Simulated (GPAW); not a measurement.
# Near-edge structure at the Se K edge of TaSe2 (R3m), part 3 of 4

Aim: the near-edge shape at the Se K edge of TaSe2 (R3m), and what the core hole does to it.

GPAW 26.7.0; X-ray absorption from dipole matrix elements to empty bands, plane-wave PAW LDA.

So far. Step 4 (Spectrum without a core hole, Se atom 3): Main maxima below 30 eV (height): 3.8 eV (1.67), 12.6 eV (1.25) and 28.6 eV (0.91). 

## Step 6: Spectrum with XCH, Se atom 2

The holes are 6.9 Å apart. In GPAW the data set carries the hole's charge, so charge=0 means a charged cell and charge=-1 a neutral one. The excited electron is kept in the cell, where it fills the lowest empty states and screens the hole. After the field has converged, empty bands are computed with the density fixed and the dipole matrix elements are summed.

Input file xas.py:

```python
import numpy as np
from ase import Atoms
from ase.parallel import parprint, paropen
from gpaw import GPAW, PW, FermiDirac, Mixer, MixerDif, setup_paths
from gpaw.test import gen
setup_paths.insert(0, '.')
gen('Se', name='fch1s', xcname='LDA', corehole=(1, 0, 1), write_xml=True)
from gpaw.mpi import world
world.barrier()

atoms = Atoms('Ta4Se8',
    cell=[[-3.47180812, 6.01334807, 0],
     [-3.47180812, -6.01334807, 0],
     [0, 4.00889871, 6.73926787]],
    scaled_positions=[[0.00006207, 0.99993793, 0.99981379],
     [0.00006207, 0.49993793, 0.99981379],
     [0.50006207, 0.49993793, 0.99981379],
     [0.50006207, 0.99993793, 0.99981379],
     [0.41582894, 0.58417106, 0.75251318],
     [0.41582894, 0.08417106, 0.75251318],
     [0.91582894, 0.08417106, 0.75251318],
     [0.91582894, 0.58417106, 0.75251318],
     [0.25110899, 0.74889101, 0.24667303],
     [0.25110899, 0.24889101, 0.24667303],
     [0.75110899, 0.24889101, 0.24667303],
     [0.75110899, 0.74889101, 0.24667303]],
    pbc=True)
atoms.calc = calc = GPAW(legacy_gpaw=True, mode=PW(430), xc='LDA', setups={4: 'fch1s'},
    kpts={'size': (4, 4, 4), 'gamma': True}, occupations=FermiDirac(0.1),
    charge=-1, mixer=Mixer(0.1, 5, 50), maxiter=150,
    convergence={'density': 0.0001}, txt='scf.txt')
energy = atoms.get_potential_energy() + calc.get_reference_energy()
ef = calc.get_fermi_level()
out = dict(energy=energy, fermi=ef, forces=atoms.get_forces().tolist())
parprint(f'all-electron energy {energy:.4f} eV, Fermi level {ef:.4f} eV')
ev = np.array([[calc.get_eigenvalues(k, s) for k in range(len(calc.get_ibz_k_points()))] for s in range(calc.get_number_of_spins())])
out['homo'], out['lumo'], out['counts'] = ev[ev < ef].max(), ev[ev > ef].min(), sorted(set((ev < ef).sum((0, 2)).tolist()))
out['filled'] = (ev[:, 0] < ef).sum(1).tolist()

from ase.units import Ha
from gpaw.xas import dipole_matrix_elements
nb = int(calc.get_number_of_electrons() / 2) + 190
top, nb = nb, nb + 8 + nb // 12
nscf = calc.fixed_density(kpts={'size': (5, 5, 5), 'gamma': True}, nbands=nb,
    convergence={'bands': top, 'eigenstates': 1e-5}, maxiter=60, txt='nscf.txt')
cell = atoms.cell.array
ops = [cell.T @ U.T @ np.linalg.inv(cell.T) for U in nscf.wfs.kd.symmetry.op_scc]
E = np.arange(-6, 34, 0.1)
fwhm = np.interp(E, [4, 25], [2.33, 3.5])
Y, X, zero, highest = 0, 0, 1e9, 1e9
for spin in range(nscf.get_number_of_spins()):
    wfs = nscf.wfs
    A = dipole_matrix_elements(wfs.setups[4])
    eps = np.zeros((wfs.kd.nibzkpts, nb))
    d = np.zeros((3, A.shape[1], wfs.kd.nibzkpts, nb), complex)
    for kpt in wfs.kpt_u:
        if kpt.s == spin and 4 in kpt.P_ani:
            eps[kpt.k] = kpt.eps_n * Ha
            d[:, :, kpt.k] = (kpt.weight * wfs.nspins / 2) ** 0.5 * np.inner(A, kpt.P_ani[4])
    world.sum(eps)
    world.sum(d)
    T = np.einsum('amkn,bmkn->abkn', d, d.conj()).real
    T = sum(np.einsum('ai,ijkn,bj->abkn', R, T, R) for R in ops) / len(ops)
    empty = eps > ef
    zero, highest = min(zero, eps[empty].min()), min(highest, eps[:, top - 1].min())
    lines = [(eps, T, empty)] if spin == 0 else lines + [(eps, T, empty)]
for eps, T, empty in lines:
    f = np.einsum('aakn->akn', T).reshape(3, -1)
    x = eps.ravel() - zero
    w = np.interp(x, E, fwhm) / 2.35482
    g = np.exp(-0.5 * ((E[:, None] - x) / w) ** 2) / (w * (2 * np.pi) ** 0.5)
    Y = Y + (f * empty.ravel()) @ g.T
    X = X + (f * ~empty.ravel()) @ g.T
out.update(E=E.round(2).tolist(), xas=Y.tolist(), xes=X.tolist(), zero=zero, valid=highest - zero, nk=len(eps), nb=nb)
for i in range(0, len(E), 10):
    parprint(f'{E[i]:7.2f}', *(f'{v:10.3e}' for v in Y[:, i]))
import json
with paropen('out.json', 'w') as f:
    json.dump(out, f)
```

Command:

```
$ OMP_NUM_THREADS=1 mpirun -n 4 gpaw python xas.py
```

Numbers of over 12 decimals in the logs are rounded to 6 here.

Log:

```text
Input parameters:
  charge: -1
  convergence: {density: 0.0001}
  kpts: {gamma: True,
         size: (4, 4, 4)}
  maxiter: 150
  mixer: {backend: pulay,
          beta: 0.1,
          method: separate,
          nmaxold: 5,
          weight: 50}
  mode: {ecut: 430.0,
         name: pw}
  occupations: {fixmagmom: False,
                name: fermi-dirac,
                width: 0.1}
  setups: {4: fch1s}

Initialize ...

[... PAW data sets ...]

Reference energy: -2211145.484899  # eV

Spin-paired calculation

[... convergence settings ...]
Symmetries present (total): 2
  [... symmetry matrices ...]

64 k-points: 4 x 4 x 4 Monkhorst-Pack grid + [1/8,1/8,1/8]
24 k-points in the irreducible part of the Brillouin zone
       k-points in crystal coordinates                weights
   0:     0.00000000    0.00000000    0.00000000          1/64
   1:     0.00000000    0.00000000    0.25000000          2/64
   2:     0.00000000    0.00000000    0.50000000          1/64
   3:     0.25000000   -0.25000000   -0.25000000          2/64
   4:     0.25000000   -0.25000000    0.00000000          2/64
   5:     0.25000000   -0.25000000    0.25000000          2/64
   6:     0.25000000   -0.25000000    0.50000000          2/64
   7:     0.25000000    0.00000000   -0.25000000          4/64
   8:     0.25000000    0.00000000    0.00000000          4/64
   9:     0.25000000    0.00000000    0.25000000          4/64
          ...
  23:     0.50000000    0.50000000    0.50000000          1/64

Wave functions: Plane wave expansion
  Cutoff energy: 430.000 eV
  Number of coefficients (min, max): 5681, 5726
  Pulay-stress correction: 0.000000 eV/Ang^3 (de/decut=0.000000)
  Using FFTW library
  Wavefunction extrapolation:
    Improved wavefunction reuse through dual PAW basis

Occupation numbers: Fermi-Dirac:
  width: 0.1000  # eV

Eigensolver
   Davidson(niter=2)

Densities:
  Coarse grid: 35*35*40 grid
  Fine grid: 70*70*80 grid
  Total Charge: 0.000000

Density mixing:
  Method: separate
  Backend: pulay
  Linear mixing parameter: 0.1
  old densities: 5
  Width of damping distribution: 1.1
  Damping of long wavelength oscillations: 50

[... Hamiltonian set-up ...]
Number of atoms: 12
Number of atomic orbitals: 84
Number of bands in calculation: 65
Number of valence electrons: 101
Bands to converge: occupied

... initialized

Initializing position-dependent things.

Density initialized from atomic densities
Creating initial wave functions:
  65 bands from LCAO basis set

               Ta Se

         Ta Se   Ta Se

           Ta Se

               Se

         Se      Se

           Se

Atomic positions and initial magnetic moments

Positions:
   0 Ta    -3.471808   -2.004449    6.738013    ( 0.0000,  0.0000,  0.0000)
   1 Ta    -1.735904    1.002225    6.738013    ( 0.0000,  0.0000,  0.0000)
   2 Ta    -3.471808    4.008899    6.738013    ( 0.0000,  0.0000,  0.0000)
   3 Ta    -5.207712    1.002225    6.738013    ( 0.0000,  0.0000,  0.0000)
   4 Se    -3.471808    2.004449    5.071388    ( 0.0000,  0.0000,  0.0000)
   5 Se    -1.735904    5.011123    5.071388    ( 0.0000,  0.0000,  0.0000)
   6 Se    -3.471808    8.017797    5.071388    ( 0.0000,  0.0000,  0.0000)
   7 Se    -5.207712    5.011123    5.071388    ( 0.0000,  0.0000,  0.0000)
   8 Se    -3.471808   -2.004449    1.662396    ( 0.0000,  0.0000,  0.0000)
   9 Se    -1.735904    1.002225    1.662396    ( 0.0000,  0.0000,  0.0000)
  10 Se    -3.471808    4.008899    1.662396    ( 0.0000,  0.0000,  0.0000)
  11 Se    -5.207712    1.002225    1.662396    ( 0.0000,  0.0000,  0.0000)

Unit cell:
           periodic     x           y           z      points  spacing
  1. axis:    yes   -3.471808    6.013348    0.000000    35     0.1647
  2. axis:    yes   -3.471808   -6.013348    0.000000    35     0.1647
  3. axis:    yes    0.000000    4.008899    6.739268    40     0.1685

  Lengths:   6.943616   6.943616   7.841492
  Angles:  116.279372  63.720628 120.000000

Effective grid spacing dv^(1/3) = 0.1791

iter:   1  -100.891951
iter:   2   -99.375809   -1.18  -1.20
iter:   3   -97.856105   -1.01  -1.25
iter:   4   -97.677797   -1.87  -1.43
iter:   5   -97.603733   -2.05  -1.56
iter:   6   -97.631502   -2.35  -1.79
iter:   7   -97.596019c  -2.84  -2.13
iter:   8   -97.585369c  -3.25  -2.48
iter:   9   -97.584137c  -4.22  -2.78
iter:  10   -97.583311c  -3.89  -2.86
iter:  11   -97.583348c  -4.47  -3.01
iter:  12   -97.583154c  -5.23  -3.08
iter:  13   -97.583074c  -5.52  -3.20
iter:  14   -97.583030c  -5.55  -3.35
iter:  15   -97.583011c  -6.20  -3.76
iter:  16   -97.582999c  -6.57  -4.04c
iter:  17   -97.582990c  -6.79  -4.25c
iter:  18   -97.582989c  -7.45c -4.39c

Converged after 18 iterations.

Dipole moment: (-0.000000, 36.853919, 0.484644) |e|*Ang

Energy contributions relative to reference atoms: (reference = -2211145.484899)

Kinetic:        +79.695615
Potential:      -88.908151
External:        +0.000000
XC:             -86.758743
Entropy (-ST):   -0.267416
Local:           -1.478002
SIC:             +0.000000
--------------------------
Free energy:    -97.716697
Extrapolated:   -97.582989

Showing only first 2 kpts
 Kpt  Band  Eigenvalues  Occupancy
  0    48      5.91182    1.96372
  0    49      5.91182    1.96372
  0    50      5.93277    1.95546
  0    51      6.57647    0.13135

  1    48      5.85376    1.97954
  1    49      5.88584    1.97191
  1    50      5.88584    1.97191
[...]
Fermi level: 6.31096

No gap
No difference between direct/indirect transitions

Forces in eV/Ang:
  0 Ta    0.00000   -0.00000    0.06809
  1 Ta    0.49959   -0.28844    0.44204
  2 Ta    0.00000    0.57689    0.44204
  3 Ta   -0.49959   -0.28844    0.44204
  4 Se    0.00000    0.00001   -0.37178
  5 Se   -0.01201    0.00694    0.37629
  6 Se    0.00000   -0.01387    0.37629
  7 Se    0.01201    0.00694    0.37629
  8 Se    0.00000   -0.00001   -0.67378
  9 Se   -0.08263    0.04770   -0.49002
 10 Se    0.00000   -0.09541   -0.49002
 11 Se    0.08263    0.04770   -0.49002
Scalar-relativistic atomic LDA calculation for Se (Selenium, Z=34)
Core hole in 1s state (1s occupation: 1.0)
600 radial gridpoints.
|------------------------------------------------|
|------------------------------------------------|
[... the atom generator's iteration count ...]

Energy contributions:
-------------------------
Kinetic:    +1992.176532
XC:           -74.936171
Potential:  -3877.301897
-------------------------
Total:      -1960.061536

state      eigenvalue         ekin         rmax
-----------------------------------------------
1s^1.0 :  -473.814066   594.491378        0.029
2s^2.0 :   -62.777713   119.273514        0.162
2p^6.0 :   -56.419235   117.661311        0.128
3s^2.0 :    -8.945456    28.579454        0.490
3p^6.0 :    -6.765340    26.386029        0.482
3d^10.0:    -2.900021    21.587394        0.429
4s^2.0 :    -1.105925     4.504829        1.414
4p^4.0 :    -0.649487     3.202895        1.619
-----------------------------------------------
(units: Bohr and Hartree)

Generating PAW setup
Kinetic energy of the core from tauc = 1992.701229521997
Cutoffs:
rc(s)=1.600
rc(p)=1.900
rc(d)=1.600
rc(vbar)=1.440
rc(comp)=1.600
rc(nct)=1.900

Kinetic energy of the core states: 1970.355293
Charge: 1.0
Core electrons: 27.0
Valence electrons: 6.0
Pseudo-core charge: 0.688517
Shape function alpha=3.906
Pseudo-electron charge 7.123653
state    eigenvalue         norm
--------------------------------
4s(2) :    -1.105925     1.147115
*s    :    -0.105925
4p(4) :    -0.649487     1.035227
*p    :     0.350513
*d    :     0.000000
--------------------------------

Diagonalizing with gridspacing h=0.050

state   all-electron     PAW
-------------------------------
4s:      -1.105925    -1.106630
4p:      -0.649487    -0.650084
*d:                   -0.134651
*f:                   -0.017877
-------------------------------
all-electron energy -2211243.0679 eV, Fermi level 6.3110 eV
[...]
31.00  7.710e-08  7.710e-08  9.065e-08
  32.00  8.013e-08  8.013e-08  9.222e-08
  33.00  8.610e-08  8.610e-08  9.264e-08
```

Wall time 8.5 min (4 MPI ranks of Arm Neoverse V2, shared host); peak memory 0.75 GiB.

The Se K spectrum, Se atom 2, excited-electron core hole (neutral cell) (energy from the lowest empty level; intensity scaled to a mean of 1 over the first 20 eV; polarised curves are means over the symmetry-equivalent atoms):

```
E (eV)  isotropic  ε ⊥ c  ε ∥ c
  -2.0       0.01   0.01   0.00
  -1.4       0.02   0.02   0.02
  -0.8       0.05   0.05   0.04
  -0.2       0.10   0.11   0.08
   0.4       0.22   0.25   0.15
   1.0       0.48   0.57   0.29
   1.6       0.92   1.10   0.57
   2.2       1.39   1.62   0.94
   2.8       1.65   1.84   1.28
   3.4       1.60   1.68   1.44
   4.0       1.36   1.34   1.39
   4.6       1.08   1.01   1.21
   5.2       0.85   0.77   1.02
   5.8       0.73   0.64   0.92
   6.4       0.73   0.62   0.96
   7.0       0.82   0.69   1.09
   7.6       0.95   0.80   1.25
   8.2       1.06   0.91   1.37
   8.8       1.13   1.01   1.36
   9.4       1.16   1.10   1.26
  10.0       1.18   1.20   1.14
  10.6       1.23   1.31   1.08
  11.2       1.31   1.40   1.12
  11.8       1.36   1.44   1.20
  12.4       1.35   1.41   1.24
  13.0       1.26   1.30   1.19
  13.6       1.12   1.15   1.06
  14.2       0.97   1.00   0.90
  14.8       0.85   0.88   0.78
  15.4       0.77   0.80   0.70
  16.0       0.73   0.76   0.68
  16.6       0.74   0.77   0.69
  17.2       0.77   0.80   0.72
  17.8       0.80   0.83   0.75
  18.4       0.82   0.84   0.78
  19.0       0.81   0.82   0.80
  19.6       0.80   0.79   0.82
  20.2       0.80   0.78   0.83
  20.8       0.81   0.79   0.86
  21.4       0.84   0.82   0.89
  22.0       0.88   0.86   0.93
  22.6       0.91   0.88   0.96
  23.2       0.93   0.90   0.99
  23.8       0.95   0.92   1.00
  24.4       0.97   0.95   1.00
  25.0       0.98   0.98   1.00
  25.6       0.99   1.00   0.98
  26.2       0.99   1.00   0.96
  26.8       0.97   0.98   0.94
  27.4       0.95   0.96   0.93
  28.0       0.93   0.94   0.92
  28.6       0.92   0.92   0.93
  29.2       0.92   0.90   0.95
  29.8       0.91   0.88   0.97
  30.4       0.92   0.87   1.01
  31.0       0.93   0.88   1.03
  31.6       0.94   0.89   1.04
```

Main maxima below 30 eV (height): 3.0 eV (1.66), 12.0 eV (1.37) and 25.6 eV (0.99). 

## Step 7: Spectrum with XCH, Se atom 3

The holes are 6.9 Å apart. The excited electron is kept in the cell, where it fills the lowest empty states and screens the hole. After the field has converged, empty bands are computed with the density fixed and the dipole matrix elements are summed.

Edit xas.py of step 6 so:

```diff
@@ -27,3 +27,3 @@
     pbc=True)
-atoms.calc = calc = GPAW(legacy_gpaw=True, mode=PW(430), xc='LDA', setups={4: 'fch1s'},
+atoms.calc = calc = GPAW(legacy_gpaw=True, mode=PW(430), xc='LDA', setups={8: 'fch1s'},
     kpts={'size': (4, 4, 4), 'gamma': True}, occupations=FermiDirac(0.1),
@@ -52,3 +52,3 @@
     wfs = nscf.wfs
-    A = dipole_matrix_elements(wfs.setups[4])
+    A = dipole_matrix_elements(wfs.setups[8])
     eps = np.zeros((wfs.kd.nibzkpts, nb))
@@ -56,5 +56,5 @@
     for kpt in wfs.kpt_u:
-        if kpt.s == spin and 4 in kpt.P_ani:
+        if kpt.s == spin and 8 in kpt.P_ani:
             eps[kpt.k] = kpt.eps_n * Ha
-            d[:, :, kpt.k] = (kpt.weight * wfs.nspins / 2) ** 0.5 * np.inner(A, kpt.P_ani[4])
+            d[:, :, kpt.k] = (kpt.weight * wfs.nspins / 2) ** 0.5 * np.inner(A, kpt.P_ani[8])
     world.sum(eps)
```

Log:

```text
Input parameters:
  charge: -1
  convergence: {density: 0.0001}
  kpts: {gamma: True,
         size: (4, 4, 4)}
  maxiter: 150
  mixer: {backend: pulay,
          beta: 0.1,
          method: separate,
          nmaxold: 5,
          weight: 50}
  mode: {ecut: 430.0,
         name: pw}
  occupations: {fixmagmom: False,
                name: fermi-dirac,
                width: 0.1}
  setups: {8: fch1s}

Initialize ...

[...]
*p    :     0.350513
*d    :     0.000000
--------------------------------

Diagonalizing with gridspacing h=0.050

state   all-electron     PAW
-------------------------------
4s:      -1.105925    -1.106630
4p:      -0.649487    -0.650084
*d:                   -0.134651
*f:                   -0.017877
-------------------------------
all-electron energy -2211243.0642 eV, Fermi level 6.3099 eV
[...]
32.00  8.172e-08  8.172e-08  9.068e-08
  33.00  8.546e-08  8.546e-08  9.165e-08
[key lines of the parts left out:]
Converged after 18 iterations.
Dipole moment: (-0.000000, 36.180819, -0.100776) |e|*Ang
Free energy:    -97.712504
Fermi level: 6.30990
```

Run time: 8.6 min. Hardware: 4 MPI ranks; peak memory 0.75 GiB; 34 min of CPU time.

The Se K spectrum, Se atom 3, excited-electron core hole (neutral cell) (energy from the lowest empty level; intensity scaled to a mean of 1 over the first 20 eV; polarised curves are means over the symmetry-equivalent atoms):

```
E (eV)  isotropic  ε ⊥ c  ε ∥ c
  -2.0       0.01   0.01   0.00
  -1.5       0.02   0.02   0.01
  -1.0       0.04   0.04   0.03
  -0.5       0.07   0.08   0.06
   0.0       0.13   0.15   0.10
   0.5       0.25   0.30   0.17
   1.0       0.48   0.57   0.29
   1.5       0.83   1.00   0.51
   2.0       1.25   1.46   0.81
   2.5       1.56   1.78   1.12
   3.0       1.67   1.83   1.34
   3.5       1.56   1.64   1.40
   4.0       1.34   1.35   1.33
   4.5       1.09   1.06   1.17
   5.0       0.88   0.82   1.00
   5.5       0.74   0.66   0.91
   6.0       0.69   0.58   0.91
   6.5       0.73   0.59   1.01
   7.0       0.83   0.66   1.18
   7.5       0.96   0.76   1.36
   8.0       1.09   0.89   1.50
   8.5       1.18   1.01   1.53
   9.0       1.22   1.11   1.45
   9.5       1.22   1.19   1.29
  10.0       1.21   1.25   1.12
  10.5       1.20   1.30   1.00
  11.0       1.22   1.35   0.95
  11.5       1.24   1.38   0.96
  12.0       1.25   1.38   0.99
  12.5       1.24   1.35   1.02
  13.0       1.19   1.27   1.02
  13.5       1.11   1.16   1.00
  14.0       1.02   1.04   0.98
  14.5       0.93   0.93   0.94
  15.0       0.86   0.84   0.91
  15.5       0.81   0.78   0.87
  16.0       0.78   0.75   0.84
  16.5       0.77   0.76   0.81
  17.0       0.79   0.78   0.79
  17.5       0.81   0.82   0.79
  18.0       0.83   0.85   0.79
  18.5       0.84   0.85   0.80
  19.0       0.83   0.85   0.81
  19.5       0.82   0.83   0.81
  20.0       0.81   0.81   0.82
  20.5       0.81   0.80   0.83
  21.0       0.82   0.81   0.83
  21.5       0.83   0.83   0.84
  22.0       0.84   0.84   0.85
  22.5       0.86   0.86   0.85
  23.0       0.87   0.87   0.86
  23.5       0.88   0.88   0.88
  24.0       0.90   0.90   0.90
  24.5       0.92   0.92   0.92
  25.0       0.95   0.95   0.95
  25.5       0.97   0.97   0.97
  26.0       0.98   0.98   0.99
  26.5       0.99   0.98   1.00
  27.0       0.98   0.97   1.01
  27.5       0.98   0.96   1.01
  28.0       0.97   0.95   1.01
  28.5       0.96   0.94   1.01
  29.0       0.96   0.92   1.02
  29.5       0.95   0.91   1.02
  30.0       0.95   0.91   1.03
  30.5       0.94   0.90   1.03
  31.0       0.94   0.90   1.03
  31.5       0.95   0.91   1.02
  32.0       0.96   0.92   1.03
```

Main maxima below 30 eV (height): 3.0 eV (1.67), 12.0 eV (1.25) and 26.4 eV (0.99). 

## Step 8: Reference energy of the cell

The cell and mesh change for the next run, so it gets a reference energy of its own.

Input file scf.py:

```python
import numpy as np
from ase import Atoms
from ase.parallel import parprint, paropen
from gpaw import GPAW, PW, FermiDirac, Mixer, MixerDif, setup_paths
from gpaw.test import gen
setup_paths.insert(0, '.')
gen('Se', name='nch1s', xcname='LDA', corehole=(1, 0, 0), write_xml=True)
from gpaw.mpi import world
world.barrier()

atoms = Atoms('TaSe2',
    cell=[[1.73590406, 3.00667403, 0],
     [-1.73590406, 3.00667403, 0],
     [0, -2.00444936, 6.73926787]],
    scaled_positions=[[0.99993793, 0.99993793, 0.99981379],
     [0.58417106, 0.58417106, 0.75251318],
     [0.74889101, 0.74889101, 0.24667303]],
    pbc=True)
atoms.calc = calc = GPAW(legacy_gpaw=True, mode=PW(430), xc='LDA', setups={1: 'nch1s'},
    kpts={'size': (8, 8, 8), 'gamma': True}, occupations=FermiDirac(0.1),
    charge=0, mixer=Mixer(0.1, 5, 50), maxiter=150,
    convergence={'density': 0.0001}, txt='scf.txt')
energy = atoms.get_potential_energy() + calc.get_reference_energy()
ef = calc.get_fermi_level()
out = dict(energy=energy, fermi=ef, forces=atoms.get_forces().tolist())
parprint(f'all-electron energy {energy:.4f} eV, Fermi level {ef:.4f} eV')
ev = np.array([[calc.get_eigenvalues(k, s) for k in range(len(calc.get_ibz_k_points()))] for s in range(calc.get_number_of_spins())])
out['homo'], out['lumo'], out['counts'] = ev[ev < ef].max(), ev[ev > ef].min(), sorted(set((ev < ef).sum((0, 2)).tolist()))
out['filled'] = (ev[:, 0] < ef).sum(1).tolist()
import json
with paropen('out.json', 'w') as f:
    json.dump(out, f)
```

Command:

```
$ OMP_NUM_THREADS=1 mpirun -n 4 gpaw python scf.py
```

Log:

```text
Input parameters:
  convergence: {density: 0.0001}
  kpts: {gamma: True,
         size: (8, 8, 8)}
  maxiter: 150
  mixer: {backend: pulay,
          beta: 0.1,
          method: separate,
          nmaxold: 5,
          weight: 50}
  mode: {ecut: 430.0,
         name: pw}
  occupations: {fixmagmom: False,
                name: fermi-dirac,
                width: 0.1}
  setups: {1: nch1s}

Initialize ...

[...]
4s(2) :    -0.642093     1.095786
*s    :     0.357907
4p(4) :    -0.244602     1.027373
*p    :     0.755398
*d    :     0.000000
--------------------------------

Diagonalizing with gridspacing h=0.050

state   all-electron     PAW
-------------------------------
4s:      -0.642093    -0.642657
4p:      -0.244602    -0.244988
*d:                    0.040490
*f:                    0.073581
-------------------------------
all-electron energy -555978.3308 eV, Fermi level 6.1540 eV
[key lines of the parts left out:]
Converged after 17 iterations.
Dipole moment: (-0.000000, 5.619977, 0.049237) |e|*Ang
Free energy:    -21.702924
Fermi level: 6.15401
```

The job ended after 23 s (4 MPI ranks; peak memory 0.2 GiB).

(Part 3 of 4 ends here.)

[Banner, clock and machine lines of the logs are left out without a mark of their own.]

[Logs are printed without paths, hosts, clocks, repeated set-up lines and the standing remarks that a program may print on its own settings, such as how far it seeks lower states.]

[Hosts, paths, dates, database ids (printed as entryN), source tags and the programs' standing remarks are cut or masked in the printed files.]

[Lists of maxima count a maximum above −3 eV only where it reaches 4 % of the highest in the window and stands out from its surroundings by 2 % of it (1.5 % where it reaches 55 %); shoulders and weaker maxima are passed over, and of the rest the first, up to two pre-edge ones and the few strongest are named.]
